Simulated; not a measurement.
**Cost against accuracy in the optics of Te2Mo (model structure)**

Aim: to see which settings the spectrum of Te2Mo (model structure) depends on, and what each costs. The cell was made here by substitution or stacking, whether or not such a phase is known.

Calculated with an electronic-structure code; DFT, PBE, plane-wave PAW, default files, scalar-relativistic, independent-particle optical response without local fields.

This is a report of a sequence of runs, with most program output left out.

**1. Starting point**

The cell holds 3 atoms: 2 Te and 1 Mo. Its edges and angles: a = 3.502 Å, b = 3.502 Å, c = 30.855 Å, α = 90.0°, β = 90.0°, γ = 120.0°. All W replaced by Mo in a single layer of Te2W. Vacuum lies along c. The height across the vacuum is the one that the program set for its solve, not the one typed.

**2. Relaxation**

The structure was built or cut out here, so it is relaxed before any spectrum is computed.

This step: DFT, PBE, plane-wave PAW, default files, scalar-relativistic, relaxation.

input.yaml

```yaml
crystal:
  lattice:
    - [3.50206483, 0.0, 0.0]
    - [-1.75103241, 3.03287711, 0.0]
    - [0.0, 0.0, 19.58657358]
  atoms:
    - { symbol: Te, position: [0.0, 0.0, 0.59005189] }
    - { symbol: Te, position: [0.0, 0.0, 0.40994811] }
    - { symbol: Mo, position: [0.66666667, 0.33333333, 0.5] }
  periodic: [true, true, false]
kpoints:
  mp_grid: { grid: [9, 9, 1] }
scf:
  occupations: { method: fermi_dirac, width: 0.05 }
hamiltonian:
  xc: pbe
  pseudopotentials: { kind: paw }
output:
  forces: true
  stress: true
relax:
  f_tol: 0.02
  max_steps: 50
  cell: {}
```

On the command line:

```console
> dft run input.yaml --threads 4 --pin off --max-ram 8192MiB --backend cpu --events-out ev --progress --plain --runs-dir out
```

The job ended after 12 s (4 threads of Intel Xeon Platinum 8375C at 2.90GHz (Ice Lake), shared host; peak memory 0.67 GiB).

With the open boundary the program solves in a cell lengthened to 30.9 Å along the normal; volumes below are of that cell.

Relaxation path:

```csv
step,energy less that of the first step (eV),largest force component (eV/Å),volume (Å³)
1,0.0000,0.9339,327.72
2,0.1708,1.5713,334.46
3,-0.0712,0.1706,338.80
4,-0.0737,0.0045,337.79
5*,-0.0741,0.0044,337.79
```

Relaxation steps marked * repeat the geometry before them on a plane-wave basis chosen anew for their cell, so energy and pressure can jump there. Relaxation step 2 was tried and not accepted.

The run keeps the 12 symmetry operations that it works with, so distortions that break them were not tested.

```csv
cell as run,before,after,change
a (Å),3.502,3.555,+1.5 %
b (Å),3.502,3.555,+1.5 %
```

The atoms that moved most (Å, along periodic axes as changes of fractional coordinates times the final cell, across vacuum about the mean position):

```
atom     dx     dy      dz  length
 Te2  0.000  0.000  -0.044   0.044
 Te1  0.000  0.000   0.044   0.044
```

Final coordinates:

```
Te Mo
1.0
     3.55547    0.00000    0.00000
    -1.77773    3.07912    0.00000
     0.00000    0.00000   30.85523
Te Mo
2 1
Direct
  0.00000 0.00000 0.37597
  0.00000 0.00000 0.25882
  0.66667 0.33333 0.31739
```

The relaxation ends with a largest force component of 0.0044 eV/Å.

**3. Spectrum**

With the density converged, the vertical transitions are summed over the zone.

This step: DFT, PBE, plane-wave PAW, default files, scalar-relativistic, independent-particle optical response without local fields.

input.yaml

```yaml
crystal:
  lattice:
    - [3.5554659682, -2.9e-09, 0.0]
    - [-1.7777329816, 3.0791238522, 0.0]
    - [0.0, 0.0, 18.61]
  atoms:
    - { symbol: Te, position: [0.0, 0.0, 0.5971223416] }
    - { symbol: Te, position: [0.0, 0.0, 0.4028776584] }
    - { symbol: Mo, position: [0.6666666667, 0.3333333333, 0.5] }
kpoints:
  mp_grid: { grid: [9, 9, 1] }
scf:
  occupations: { method: fixed }
hamiltonian:
  xc: pbe
  pseudopotentials: { kind: paw }
output:
  optics:
    e_range: [0, 12]
    de: 0.05
    sigma: 0.1
    nscf_kmesh: { grid: [15, 15, 1] }
    bands: { spectra_wanted_up_to: 12 }
```

The job ended after 18 s (4 threads; peak memory 1.2 GiB).

Read-outs, printed or worked out from the files:

* static polarisability along x: 10.97 Å
* onset (0.5 % absorbance, or the direct gap if higher): 1.077 eV
* strongest absorbance peak: 4.893 eV
* peak absorbance: 24.60 %
* least direct gap on the mesh: 1.077 eV
* bands summed: 58
* spectra valid up to: 16.55 eV
* program's estimate of the k-sum error in Im epsilon: 0.12 %
* electrons in the f-sum: 24.30

The absorbance of the free sheet, E ∥ x or y has structure finer than the step of the table below, so its rows give means over 0.25 eV, whole bins alone (the curve runs from 0 to 12 eV). Peaks (eV: height): 1.750: 18.8, 2.950: 22.4, 3.550: 22.6, 4.900: 24.6, 6.850: 8.29, 7.850: 14.8, 8.450: 21.6.

The absorbance of the free sheet, E ∥ x or y by photon energy; means over each step:

photon energy (eV), absorbance of the free sheet, E ∥ x or y (%) and a bar:
```
     0.75        0.0 
     1.00        1.0 #
     1.25        4.1 ######
     1.50        6.2 #########
     1.75       15.7 ######################
     2.00        9.7 ##############
     2.25       10.5 ###############
     2.50       11.8 ################
     2.75       20.3 ############################
     3.00       21.5 ##############################
     3.25       19.1 ###########################
     3.50       20.6 #############################
     3.75       17.2 ########################
     4.00       15.5 ######################
     4.25       14.6 ####################
     4.50       18.8 ##########################
     4.75       20.7 #############################
     5.00       20.4 ############################
     5.25       10.3 ##############
     5.50        6.9 ##########
     5.75        6.5 #########
     6.00        6.7 #########
     6.25        5.6 ########
     6.50        6.3 #########
     6.75        7.6 ###########
     7.00        5.8 ########
     7.25        5.8 ########
     7.50        8.8 ############
     7.75       12.8 ##################
     8.00       12.6 ##################
     8.25       16.9 ########################
     8.50       20.5 #############################
     8.75       17.4 ########################
     9.00       15.5 ######################
     9.25       12.9 ##################
     9.50       12.7 ##################
     9.75       10.9 ###############
    10.00       10.0 ##############
    10.25        8.3 ############
    10.50        8.3 ############
    10.75        9.0 #############
    11.00        8.9 ############
    11.25        7.6 ###########
    11.50        6.3 #########
    11.75        6.6 #########
```

**4. Biaxial strain, x -2.0 %, y -2.0 %**

How does the response follow a deformation of the cell?

input.yaml: that of step 3 with these lines changed.

```diff
@@ -2,4 +2,4 @@
   lattice:
-    - [3.5554659682, -2.9e-09, 0.0]
-    - [-1.7777329816, 3.0791238522, 0.0]
+    - [3.4843566488, -2.9e-09, 0.0]
+    - [-1.7421783219, 3.0175413752, 0.0]
     - [0.0, 0.0, 18.61]
```

It took 18 s on 4 threads; peak memory 1.1 GiB.

Read-outs, printed or worked out from the files:

```
static polarisability along x                         : 10.76 Å
onset (0.5 % absorbance, or the direct gap if higher) : 1.222 eV
strongest absorbance peak                             : 3.663 eV
peak absorbance                                       : 24.59 %
least direct gap on the mesh                          : 1.222 eV
bands summed                                          : 57
spectra valid up to                                   : 16.33 eV
program's estimate of the k-sum error in Im epsilon   : 0.14 %
electrons in the f-sum                                : 24.39
```

The atoms keep their fractional positions in the strained cell; they aren't relaxed.

The absorbance of the free sheet has structure finer than the step of the table below, so its rows give means over 0.5 eV, whole bins alone (the curve runs from 0 to 12 eV). Peaks (eV: height): base run 1.75: 18.8, 2.95: 22.4, 3.55: 22.6, 4.90: 24.6, 6.85: 8.29, 7.85: 14.8, 8.45: 21.6; biaxial strain, x -2.0 %, y -2.0 % 1.80: 23.2, 3.65: 24.5, 5.00: 23.2, 7.80: 14.7, 8.50: 20.0.

The runs together. Table of absorbance of the free sheet by photon energy; means over each step:

```csv
photon energy (eV),base run (%),"biaxial strain, x -2.0 %, y -2.0 % (%)"
0.5,0,0
1.0,1.49,0.398
1.5,7.92,7.89
2.0,11.5,11.4
2.5,13.3,10.8
3.0,21.1,21.0
3.5,19.6,22.0
4.0,14.9,16.3
4.5,18.1,18.2
5.0,18.8,20.8
5.5,7.03,10.7
6.0,6.63,6.94
6.5,6.24,7.24
7.0,6.15,6.77
7.5,8.94,7.88
8.0,13.5,12.6
8.5,19.5,19.2
9.0,15.2,17.1
9.5,12.4,13.4
10.0,9.77,11.0
10.5,8.36,7.93
11.0,8.82,8.49
11.5,6.51,7.69
```

The static polarisability goes from 11.0 to 10.8 Å, the least direct gap goes from 1.08 to 1.22 eV, the onset goes from 1.08 to 1.22 eV and the strongest peak, at 4.89 eV before, now lies at 3.66 eV (another peak of like height takes the lead), at about the same cost.

**5. Summary of results**

```yaml
static_polarisability_along_x: 11.0 Å
onset_0p5_absorbance_or_the_direct_gap_if_higher: 1.08 eV
strongest_absorbance_peak: 4.89 eV
peak_absorbance: 24.6 %
```

What this shows: The static polarisability moves in “biaxial strain, x -2.0 %, y -2.0 %” (-2 %). Lines 0.1 eV wide carry a tail of absorption under the direct gap, past the threshold already at 0.99 eV. Excitons and phonon-assisted transitions are missing, and so are local fields; PBE gaps are as a rule too small, which pulls the onset down and the polarisability up. In the base run ε includes the program's bounded estimate of what the bands above those summed add. Spin-orbit coupling is left out although heavy atoms are present. In the base run the cell is 18.6 Å high, and the in-plane polarisability is (ε − 1) times that height over 4π; a run in another cell uses its own height.

[Logs are printed without paths, hosts, clocks, repeated set-up lines and the standing remarks that a program may print on its own settings, such as how far it seeks lower states.]

[Hosts, paths, dates, database ids (printed as entryN), source tags and the programs' standing remarks are cut or masked in the printed files.]
